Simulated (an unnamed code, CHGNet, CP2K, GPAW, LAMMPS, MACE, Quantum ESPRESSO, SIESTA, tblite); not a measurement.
**Running free surface of ionic liquid ethylammonium methanesulfonate at 400 K (95 atoms) with SIESTA**

Wanted: SIESTA inputs and outputs for free surface of ionic liquid ethylammonium methanesulfonate at 400 K (95 atoms), checked against a plane-wave reference.

Program: SIESTA 5.4.2. Level of theory: the method is named at each step. Results are calculated unless marked as measured.

### 1. The starting structure

The cell holds 95 atoms: 15 C, 5 N, 55 H, 5 S and 15 O. Its edges and angles: a = 8.964 Å, b = 8.964 Å, c = 21.783 Å, α = 90.0°, β = 90.0°, γ = 90.0°. 5 ethylammonium, 5 methanesulfonate placed at random, at 1.24 g/cm³, as a film with 10 Å of vacuum; overlaps pushed apart, then 10 ps at 440 K with MMFF94 bonds, angles, torsions, charges and radii (Halgren, J. Comput. Chem. 17, 490 (1996)) in harmonic and 12-6 forms; charges of ions scaled by 0.8. Snapshot after 30 ps at 400 K and fixed volume. Vacuum lies along c.

The yardstick, on the same geometry:

| Quantity | Value |
| --- | --- |
| method | Kohn-Sham DFT, PBE, PAW, plane waves (unnamed code); cutoff 420 eV, Γ point, fermi-dirac smearing of 0.05 eV; PAW set soft_2 |
| r.m.s. force component | 1.199 eV/Å |
| longest force | 6.798 eV/Å |
| gap (highest filled to lowest empty level) | 4.432 eV |
| SCF cycles | 9 |
| time | 14 s on 4 threads of Arm Neoverse V2, shared host |
| CPU time | 54 s |

### 2. PBE, DZP, shift 0.01 Ry, mesh 500 Ry

Method: Kohn-Sham DFT, PBE, PseudoDojo 0.4.1 norm-conserving pseudopotentials (converted to PSML), numerical atomic orbitals (DZP), diagonalisation.

The .psml files are PseudoDojo norm-conserving potentials that we converted to this format, checked against plane waves on the same files for H, C, O, Si, Ge and Ca alone.

Input file input.fdf:

```
SystemLabel cell
NumberOfAtoms 95
NumberOfSpecies 5
%block ChemicalSpeciesLabel
  1 6 C
  2 7 N
  3 1 H
  4 16 S
  5 8 O
%endblock ChemicalSpeciesLabel
LatticeConstant 1.0 Ang
%block LatticeVectors
  8.96413 0.00000 0.00000
  0.00000 8.96413 0.00000
  0.00000 0.00000 21.78341
%endblock LatticeVectors
PAO.BasisSize DZP
PAO.EnergyShift 0.01 Ry
XC.Functional GGA
XC.Authors PBE
MeshCutoff 500 Ry
%block kgrid_Monkhorst_Pack
  1 0 0 0.0
  0 1 0 0.0
  0 0 1 0.0
%endblock kgrid_Monkhorst_Pack
SolutionMethod diagon
OccupationFunction FD
ElectronicTemperature 580 K
SCF.Mixer.Method Pulay
SCF.Mixer.Weight 0.15
SCF.Mixer.History 8
SCF.Mix Hamiltonian
MaxSCFIterations 300
SCF.DM.Tolerance 1e-04
SCF.H.Tolerance 1.0e-3 eV
WriteForces T
Write.HirshfeldPop T
Write.VoronoiPop T
Write.DM F
Write.H F
XML.Write F
AtomicCoordinatesFormat Fractional
%block AtomicCoordinatesAndAtomicSpecies
  0.93529 0.00427 0.88490 1
  0.81493 0.98161 0.93389 1
  0.86473 0.04589 0.99337 2
  0.03021 0.94622 0.90124 3
  0.89445 0.95273 0.84392 3
  0.96616 0.12735 0.88111 3
  0.79217 0.86674 0.94762 3
  0.70470 0.02968 0.92400 3
  0.97595 0.03089 0.00227 3
  0.80554 0.00600 0.02985 3
  0.84743 0.15763 0.99064 3
  0.47130 0.49071 0.00643 1
  0.41700 0.34520 0.03515 1
  0.26881 0.36127 0.05993 2
  0.56929 0.46825 0.97821 3
  0.37794 0.52866 0.97912 3
  0.49149 0.57322 0.04616 3
  0.48199 0.32413 0.07633 3
  0.42149 0.25780 0.99682 3
  0.19796 0.42852 0.03293 3
  0.26141 0.41262 0.10303 3
  0.20817 0.26458 0.06172 3
  0.61729 0.32992 0.39732 1
  0.63535 0.27110 0.33352 1
  0.55001 0.37198 0.29062 2
  0.65491 0.44269 0.39919 3
  0.50301 0.33024 0.41799 3
  0.68667 0.25864 0.42423 3
  0.60544 0.16208 0.33404 3
  0.75625 0.28281 0.32018 3
  0.43433 0.35141 0.29473 3
  0.56998 0.35651 0.24271 3
  0.56985 0.48405 0.30367 3
  0.68430 0.73945 0.11522 1
  0.58924 0.67574 0.16608 1
  0.49995 0.80838 0.19313 2
  0.77880 0.80804 0.12706 3
  0.74339 0.65444 0.09392 3
  0.62509 0.79460 0.07784 3
  0.65622 0.63834 0.20640 3
  0.51186 0.59064 0.15057 3
  0.44106 0.77922 0.23521 3
  0.42835 0.85520 0.16078 3
  0.58191 0.88641 0.20752 3
  0.21746 0.01172 0.31638 1
  0.14117 0.05745 0.25313 1
  0.06626 0.92477 0.23087 2
  0.29559 0.92194 0.30660 3
  0.27345 0.09461 0.34049 3
  0.13026 0.96701 0.34705 3
  0.21781 0.09614 0.22387 3
  0.05210 0.14493 0.25905 3
  0.01861 0.95774 0.18996 3
  0.97221 0.90392 0.25580 3
  0.12907 0.82339 0.22584 3
  0.15930 0.78654 0.02824 1
[... 35 atom lines left out ...]
  0.53215 0.84170 0.34040 5
  0.71617 0.79088 0.44991 3
  0.88112 0.80614 0.40655 3
  0.75232 0.95321 0.41334 3
%endblock AtomicCoordinatesAndAtomicSpecies
```

Command:

```console
$ OMP_NUM_THREADS=1 mpirun -np 2 siesta < input.fdf > output.txt
```

The program printed:

```text
Version         : 5.4.2
reinit: System Name:
reinit: System Label: cell
initatom: Reading input for the pseudopotentials and atomic orbitals ----------
Species number:   1 Atomic number:    6 Label: C
Species number:   2 Atomic number:    7 Label: N
Species number:   3 Atomic number:    1 Label: H
Species number:   4 Atomic number:   16 Label: S
Species number:   5 Atomic number:    8 Label: O
Ground state valence configuration (from tables):   2s02  2p02  3d00  4f00
Ground state valence configuration (from tables):   2s02  2p03  3d00  4f00
Ground state valence configuration (from tables):   1s01  2p00  3d00  4f00
Ground state valence configuration (from tables):   3s02  3p04  3d00  4f00
Ground state valence configuration (from tables):   2s02  2p04  3d00  4f00
---- Processing specs for species: C
GGA--PBE XC_GGA_X_PBE--XC_GGA_C_PBE pb
---- Processing specs for species: N
GGA--PBE XC_GGA_X_PBE--XC_GGA_C_PBE pb
---- Processing specs for species: H
GGA--PBE XC_GGA_X_PBE--XC_GGA_C_PBE pb
---- Processing specs for species: S
GGA--PBE XC_GGA_X_PBE--XC_GGA_C_PBE pb
---- Processing specs for species: O
GGA--PBE XC_GGA_X_PBE--XC_GGA_C_PBE pb
C pseudopotential only contains V_ls up to l=1 -- lmxkb reset.
N pseudopotential only contains V_ls up to l=1 -- lmxkb reset.
H pseudopotential only contains V_ls up to l=1 -- lmxkb reset.
S pseudopotential only contains V_ls up to l=2 -- lmxkb reset.
O pseudopotential only contains V_ls up to l=2 -- lmxkb reset.
Using PAO.SplitTailNorm
%block ChemicalSpeciesLabel
    1    6 C                       # Species index, atomic number, species label
    2    7 N                       # Species index, atomic number, species label
    3    1 H                       # Species index, atomic number, species label
    4   16 S                       # Species index, atomic number, species label
    5    8 O                       # Species index, atomic number, species label
%endblock ChemicalSpeciesLabel
[... lines left out ...]
Total number of electrons:   260.000000
[... lines left out ...]
outcell: Cell volume (Ang**3)        :   1750.4196
Gamma-point calculation with multiply-connected orbital pairs
Gamma-point calculation with multiply-connected orbital pairs
Folding of H and S implicitly performed
Folding of H and S implicitly performed
new_DM -- step:     1
Initializing Density Matrix...
Attempting to read DM from file... Failed...
DM filled with atomic data:
InitMesh: MESH = 128 x 128 x 300 = 4915200
InitMesh: Mesh cutoff (required, used) =   500.000   524.195 Ry
stepf: Fermi-Dirac step function
        iscf     Eharris(eV)        E_KS(eV)     FreeEng(eV)     dDmax    Ef(eV) dHmax(eV)
   scf:    1   -12903.270414   -12947.884481   -12947.884481  1.945772 -5.591685  7.394070
   scf:    2   -12986.592828   -12968.774427   -12968.774427  0.057499 -5.734248  5.092502
   scf:    3   -12983.053731   -12981.481151   -12981.481151  0.117379 -3.766766  1.597092
[...]
scf:   11   -12982.298394   -12982.298395   -12982.298395  0.000093 -3.258753  0.002962
   scf:   12   -12982.298397   -12982.298396   -12982.298396  0.000079 -3.258727  0.000426
SCF Convergence by DM+H criterion
max |DM_out - DM_in|         :     0.0000791805
max |H_out - H_in|      (eV) :     0.0004255615
SCF cycle converged after 12 iterations
Using DM_out to compute the final energy and forces
siesta: E_KS(eV) =           -12982.2984
siesta: E_KS - E_eggbox =    -12982.2984
siesta: Atomic forces (eV/Ang):
     1   -1.356430    1.775931    1.318502
     2    0.265909    0.013650    0.750287
     3   -0.808516   -0.457532   -0.772174
[...]
94    2.155050   -0.534263    0.019322
    95    0.097790    0.642351   -0.336744
----------------------------------------
   Tot    0.013304   -0.005529    0.001668
----------------------------------------
   Max    5.881664
   Res    1.457146    sqrt( Sum f_i^2 / 3N )
----------------------------------------
   Max    5.881664    constrained
Stress tensor Voigt[x,y,z,yz,xz,xy] (kbar):      -33.86      -44.45      -24.37        3.14       -0.98       -0.38
(Free)E + p*V (eV/cell)   -12944.9068
Target enthalpy (eV/cell)   -12982.2984
siesta: Program's energy decomposition (eV):
siesta: Ebs     =     -3458.764532
siesta: Eions   =     20728.008525
siesta: Ena     =      4476.755024
siesta: Ekin    =      8682.543529
siesta: Enl     =     -1259.613193
siesta: DEna    =      -185.223030
siesta: DUscf   =        29.201975
siesta: Ex      =     -3702.149271
siesta: Ec      =      -295.804906
siesta: Exc     =     -3997.954176
siesta: Eharris =    -12982.298397
siesta: Etot    =    -12982.298396
siesta: FreeEng =    -12982.298396
siesta: Final energy (eV):
siesta:  Band Struct. =   -3458.764532
siesta:       Kinetic =    8682.543529
siesta:       Hartree =   40355.671288
siesta:         Exch. =   -3702.149271
siesta:         Corr. =    -295.804906
siesta:   Exch.-corr. =   -3997.954176
siesta:  Ion-electron =  -88379.240925
siesta:       Ion-ion =   30356.681888
siesta:         Total =  -12982.298396
siesta:         Fermi =      -3.258727
siesta: Stress tensor (static) (eV/Ang**3):
siesta:    -0.021134   -0.000235   -0.000613
siesta:    -0.000235   -0.027741    0.001961
siesta:    -0.000613    0.001961   -0.015209
siesta: Cell volume =       1750.419561 Ang**3
siesta: Pressure (static):
siesta:                Solid            Molecule  Units
siesta:           0.00023266          0.00036771  Ry/Bohr**3
siesta:           0.02136149          0.03376178  eV/Ang**3
siesta:          34.22488135         54.09233483  kBar
    Orbital volume contribution        =          25.774855 eV
    (Free)E + p_basis*V_orbitals       =      -12956.523541 eV
    (Free)Eharris+ p_basis*V_orbitals  =      -12956.523542 eV
Hirshfeld Atomic Populations:
Atom #   charge [q] valence [e]  Species
     1    -0.071230    4.071230  C
     2     0.037075    3.962925  C
     3     0.018734    4.981266  N
     4     0.034492    0.965508  H
     5     0.043783    0.956217  H
     6     0.034617    0.965383  H
[...]
12    -0.074786    4.074786  C
[...]
14     0.016283    4.983717  N
[...]
25     0.006701    4.993299  N
[...]
57     0.408004    5.591996  S
    58    -0.220487    6.220487  O
    59    -0.247798    6.247798  O
    60    -0.216581    6.216581  O
[...]
65     0.387480    5.612520  S
[...]
73     0.401923    5.598077  S
[...]
--------------------
 Total     0.000009
Voronoi Atomic Populations:
Atom #   charge [q] valence [e]  Species
[...]
36     0.025726    4.974274  N
[...]
47     0.016920    4.983080  N
[...]
80    -0.052220    4.052220  C
    81     0.523540    5.476460  S
[...]
88    -0.052319    4.052319  C
    89     0.520668    5.479332  S
[...]
91    -0.289649    6.289649  O
    92    -0.353718    6.353718  O
[...]
94     0.010153    0.989847  H
    95     0.009768    0.990232  H
--------------------
 Total     0.000008
```

Banners, paths, timers and routine set-up lines are dropped from the logs unmarked, and long logs keep their key lines alone; longer cuts are marked.

Numbers from this run, and their distance from the reference:

| Property | Result |
| --- | --- |
| r.m.s. force component | 1.457 eV/Å |
| r.m.s. difference of force components | 419 meV/Å |
| longest difference of force vectors | 1205 meV/Å |
| force difference over r.m.s. force | 34.94 % |
| slope of forces against the reference's | 1.177 |
| correlation of force components | 0.9688 |
| gap (highest filled to lowest empty level) | 5.247 eV |
| gap difference | 0.8143 eV |

This run lies far from the reference in forces at the same functional.

Length of the force difference by element (eV/Å):

```
element  atoms  mean  most
      C     15  0.62  0.90
      H     55   0.7   1.2
      N      5  0.40  0.49
      O     15  0.96   1.2
      S      5  0.36  0.46
```

Levels nearest the highest filled one (eV from it): -1.26, -1.14, -1.13, -1.11, -1.08, -1.03, -0.95, -0.85, -0.78, -0.13, -0.09, 0.00, 5.25, 5.67, 6.14, 6.26, 6.33, 6.41, 6.59, 6.63, 6.78, 6.90, 7.01, 7.06.

The surroundings of S73, which bears the longest force, nearest first, numbered as they follow in the input and with coordinates relative to it.

```
atom      x      y      z  distance (Å)  bonds  Hirshfeld charge (e)     Fx     Fy  Fz (eV/Å)
 S73   0.00   0.00   0.00          0.00      4                  0.40  -4.66  -4.88       1.99
 O76   0.35   1.35   0.24          1.42      1                 -0.20   2.00   4.52       0.83
 O75   0.11  -0.43  -1.37          1.44      1                 -0.24   0.72  -0.35      -2.67
 O74   0.44  -1.05   0.95          1.48      1                 -0.25   1.10   0.06       0.37
 C72  -1.82  -0.01   0.35          1.85      4                 -0.12   0.87  -2.16      -0.52
 H77  -2.16   0.68  -0.37          2.30      1                  0.02  -1.15   1.71      -1.02
 H79  -2.03   0.24   1.39          2.47      1                  0.03  -0.08   0.59       0.74
 H78  -2.37  -0.99   0.11          2.57      1                  0.03   0.93   0.55       0.16
 H31   2.06  -1.45   1.31          2.84      1                  0.08  -0.29   0.54      -0.08
 H55  -0.67   2.78  -0.19          2.87      1                  0.10  -0.07   0.71       0.22
```

Forces lie 35 % from the reference's.

### 3. PBE, DZP, shift 0.02 Ry, mesh 500 Ry

Method: Kohn-Sham DFT, PBE, PseudoDojo 0.4.1 norm-conserving pseudopotentials (converted to PSML), numerical atomic orbitals (DZP), diagonalisation.

input.fdf, as its differences from that of step 2:

```diff
@@ -17,3 +17,3 @@
 PAO.BasisSize DZP
-PAO.EnergyShift 0.01 Ry
+PAO.EnergyShift 0.02 Ry
 XC.Functional GGA
```

The program printed:

```text
Version         : 5.4.2
reinit: System Name:
reinit: System Label: cell
initatom: Reading input for the pseudopotentials and atomic orbitals ----------
Species number:   1 Atomic number:    6 Label: C
Species number:   2 Atomic number:    7 Label: N
Species number:   3 Atomic number:    1 Label: H
Species number:   4 Atomic number:   16 Label: S
[... lines left out ...]
SCF Convergence by DM+H criterion
[... lines left out ...]
SCF cycle converged after 12 iterations
[... lines left out ...]
   Max    5.765429
[... lines left out ...]
   Max    5.765429    constrained
Stress tensor Voigt[x,y,z,yz,xz,xy] (kbar):      -19.68      -29.73      -11.59        3.33       -0.26       -0.81
[... lines left out ...]
siesta: FreeEng =    -12975.136103
[... lines left out ...]
siesta:         Fermi =      -2.940526
[... lines left out ...]
siesta:          20.33341979         34.70683865  kBar
[... lines left out ...]
    25     0.048536    4.951464  N
[...]
57     0.390691    5.609309  S
    58    -0.215291    6.215291  O
    59    -0.243096    6.243096  O
    60    -0.206487    6.206487  O
[...]
65     0.370945    5.629055  S
[...]
73     0.384628    5.615372  S
[...]
--------------------
 Total     0.000002
Voronoi Atomic Populations:
Atom #   charge [q] valence [e]  Species
[...]
36     0.087762    4.912238  N
[...]
47     0.077455    4.922545  N
[...]
80    -0.008870    4.008870  C
    81     0.535971    5.464029  S
[...]
88    -0.009233    4.009233  C
    89     0.532485    5.467515  S
[...]
91    -0.282105    6.282105  O
    92    -0.349981    6.349981  O
[...]
94    -0.006169    1.006169  H
    95    -0.007822    1.007822  H
--------------------
 Total     0.000002
```

Numbers from this run, and their distance from the reference:

```
r.m.s. force component                           : 1.393 eV/Å
r.m.s. difference of force components            : 370.6 meV/Å
longest difference of force vectors              : 1097 meV/Å
force difference over r.m.s. force               : 30.9 %
slope of forces against the reference's          : 1.127
correlation of force components                  : 0.9702
gap (highest filled to lowest empty level) : 5.38 eV
gap difference                                   : 0.9478 eV
```

This run lies far from the reference in forces at the same functional.

Against the first run (35 %), the force difference from the reference is 31 %: tighter orbitals come nearer here, likely by a cancellation of errors.

### 4. All runs compared

Differences are against the plane-wave reference, forces as r.m.s. over components; share is that over the reference's r.m.s. force, slope the least-squares factor from reference forces to these. Total energies of different programs have different zeros and aren't compared.

```
                                        run  Δ force, r.m.s. (meV/Å)  share (%)  slope  Δ gap (eV)  cores  CPU time  memory (GiB)
                                  reference                        -          -      -           -      4      54 s           1.6
SIESTA PBE, DZP, shift 0.01 Ry, mesh 500 Ry                      419       34.9  1.177       0.814      2         -             -
SIESTA PBE, DZP, shift 0.02 Ry, mesh 500 Ry                      371       30.9  1.127       0.948      2         -             -
```

CPU time is summed over cores on a shared host, where runs went side by side, so it is rough.

Mean charges by element (e), by run and scheme:

```
                                        run     scheme      C      N      H      S      O
                                  reference     Löwdin  -0.44  -0.35  +0.25  +2.36  -0.80
SIESTA PBE, DZP, shift 0.01 Ry, mesh 500 Ry  Hirshfeld  -0.06  +0.02  +0.05  +0.39  -0.25
SIESTA PBE, DZP, shift 0.02 Ry, mesh 500 Ry  Hirshfeld  -0.03  +0.06  +0.04  +0.38  -0.25
```

The reference's Löwdin charges lack the electrons that the projection spills, 0.052 e an atom on average.

### 5. Results

```
nearest in forces : SIESTA PBE, DZP, shift 0.02 Ry, mesh 500 Ry, 31 %
```

**Reading.** The PBE runs in local orbitals differ by 31 % (SIESTA PBE, DZP, shift 0.02 Ry, mesh 500 Ry) to 35 % (SIESTA PBE, DZP, shift 0.01 Ry, mesh 500 Ry); basis, grid and potentials can all enter. SIESTA PBE, DZP, shift 0.01 Ry, mesh 500 Ry stiffens the forces by a factor of 1.18 while following their directions (correlation 0.969); the slopes of the 2 SIESTA runs lie between 1.13 and 1.18. At the same functional, gaps differ from the reference's 4.43 eV by between +0.81 and +0.95 eV. A likely cause of the wide gaps: compact atomic orbitals describe empty levels worse than filled ones. Charges hang on scheme and program or settings: among these rows the mean for S runs from +0.38 to +2.36 e. With short bonds to hydrogen, sets of potentials differ among themselves by several per cent in forces even at converged cutoffs, so the reference isn't exact here either. The network of contacts between molecules at the start is that of the classical potential that made the cell, and needn't be the one that DFT or experiment would give. The reference's PBE has no dispersion term, which matters for the binding between molecules or layers. The electronic-structure runs sample only Γ, in a cell whose shortest periodic width is 9 Å.

[Also dropped from logs without a mark: logging warnings of Python, and SIESTA's first energy breakdown and zero terms.]

[Logs are printed without paths, hosts, clocks, repeated set-up lines and the standing remarks that a program may print on its own settings, such as how far it seeks lower states.]

[Hosts, paths, dates, database ids (printed as entryN), source tags and the programs' standing remarks are cut or masked in the printed files.]

[The MMFF94 radii named for the starting cell were scaled by 0.96; in molecules described by MMFF94, hydrogen bound to N, O or S took a small fixed 12-6 site in their place.]

[This study's Quantum ESPRESSO runs used version 7.5.]
